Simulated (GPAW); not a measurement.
# K K edge of KBiO3 (Pm-3m): cell size and cost

How large a supercell does the K K edge of KBiO3 (Pm-3m) need, and what does it cost? The absorber has 12 O at 3.03 Å (cuboctahedral, site symmetry m-3m).

The runs were made apart and are set side by side; the one with the holes farthest apart serves as the reference. All curves get a further Gaussian of 1.5 eV full width, so that line shapes and meshes matter less.

### 1. Cost and result by level

| run | hole distance (Å) | k mesh | core time | raw zero (eV) | zero less the added terms (eV) | r.m.s. from the reference after the best shift (%) |
| --- | --- | --- | --- | --- | --- | --- |
| GPAW LDA, 10 atoms | 6.1 | 7×7×7 | 4.7 min | 3608.6 | 3588.9 | 7 |
| GPAW LDA, 20 atoms | 7.4 | 5×5×5 | 21 min | 3608.3 | 3588.6 | - |

Times are from shared hosts. The zero: total-energy differences, less 19.7 eV, the free-atom term for the hole's spin; LDA puts this hole about 11 eV below PBE, itself good to a few eV.

| E (eV) | GPAW LDA, 10 atoms | GPAW LDA, 20 atoms |
| --- | --- | --- |
| -2.00 | 0.00 | 0.00 |
| -1.25 | 0.00 | 0.00 |
| -0.50 | 0.00 | 0.00 |
| 0.25 | 0.00 | 0.00 |
| 1.00 | 0.00 | 0.00 |
| 1.75 | 0.00 | 0.00 |
| 2.50 | 0.02 | 0.00 |
| 3.25 | 0.08 | 0.00 |
| 4.00 | 0.23 | 0.01 |
| 4.75 | 0.44 | 0.08 |
| 5.50 | 0.79 | 0.31 |
| 6.25 | 1.24 | 0.78 |
| 7.00 | 1.64 | 1.38 |
| 7.75 | 2.16 | 1.86 |
| 8.50 | 2.95 | 2.23 |
| 9.25 | 3.40 | 2.80 |
| 10.00 | 3.11 | 3.40 |
| 10.75 | 2.38 | 3.33 |
| 11.50 | 1.55 | 2.49 |
| 12.25 | 0.86 | 1.57 |
| 13.00 | 0.46 | 0.92 |
| 13.75 | 0.34 | 0.53 |
| 14.50 | 0.39 | 0.42 |
| 15.25 | 0.48 | 0.49 |
| 16.00 | 0.59 | 0.61 |
| 16.75 | 0.68 | 0.67 |
| 17.50 | 0.74 | 0.68 |
| 18.25 | 0.75 | 0.68 |
| 19.00 | 0.73 | 0.71 |
| 19.75 | 0.75 | 0.76 |
| 20.50 | 0.89 | 0.82 |
| 21.25 | 1.13 | 0.91 |
| 22.00 | 1.38 | 1.06 |
| 22.75 | 1.51 | 1.27 |
| 23.50 | 1.46 | 1.46 |
| 24.25 | 1.30 | 1.54 |
| 25.00 | 1.18 | 1.51 |
| 25.75 | 1.17 | 1.41 |
| 26.50 | 1.26 | 1.34 |
| 27.25 | 1.36 | 1.33 |
| 28.00 | 1.41 | 1.36 |
| 28.75 | 1.39 | 1.39 |
| 29.50 | 1.35 | 1.40 |
| 30.25 | 1.35 | 1.38 |
| 31.00 | 1.39 | 1.36 |
| 31.75 | 1.43 | 1.36 |

### 2. Reading

The smallest cell differs from the reference by 7 % r.m.s. after a shift of 0.8 eV at 0.23 of its cost, so it already gives the shape. Its highest intensity below 24 eV lies at 9.3 eV against 10.3 eV. Whether the reference itself is converged wasn't tested.

 Lifetime broadening is put in by hand, and intensities beyond about 20 eV depend on it. No gap over 0.35 eV is found on the unit cell's mesh (right for a metal, a fault of the functional for a small-gap or correlated insulator) in KBiO3 (Pm-3m) and KBiO3 (Pm-3m). Some cells keep the holes under 6.5 Å apart, so shapes are probably not fully converged. The structures are entries of the Materials Project (computed), used as given.

Measured cost of this study's runs, whether or not they are used above (GPAW, LDA, KBiO3, cutoff 500 eV), on shared hosts:

| run | atoms | k-mesh | spectrum's k-mesh | empty bands | core hole | hardware | wall time |
| --- | --- | --- | --- | --- | --- | --- | --- |
| SCF | 5 | 6×6×6 | – | – | – | 4 MPI ranks of Arm Neoverse V2 | 7.9 s |
| SCF | 20 | 4×4×4 | – | – | – | 4 MPI ranks of Arm Neoverse V2 | 60 s |
| core-level spectrum | 20 | 4×4×4 | 5×5×5 | 189 | XCH | 4 MPI ranks of Arm Neoverse V2 | 5.1 min |
| SCF | 5 | 6×6×6 | – | – | – | 2 MPI ranks of Arm Neoverse V2 | 11 s |
| SCF | 10 | 5×5×5 | – | – | – | 2 MPI ranks of Arm Neoverse V2 | 22 s |
| core-level spectrum | 10 | 5×5×5 | 7×7×7 | 96 | XCH | 2 MPI ranks of Arm Neoverse V2 | 2.3 min |

[Hosts, paths, dates, database ids (printed as entryN), source tags and the programs' standing remarks are cut or masked in the printed files.]
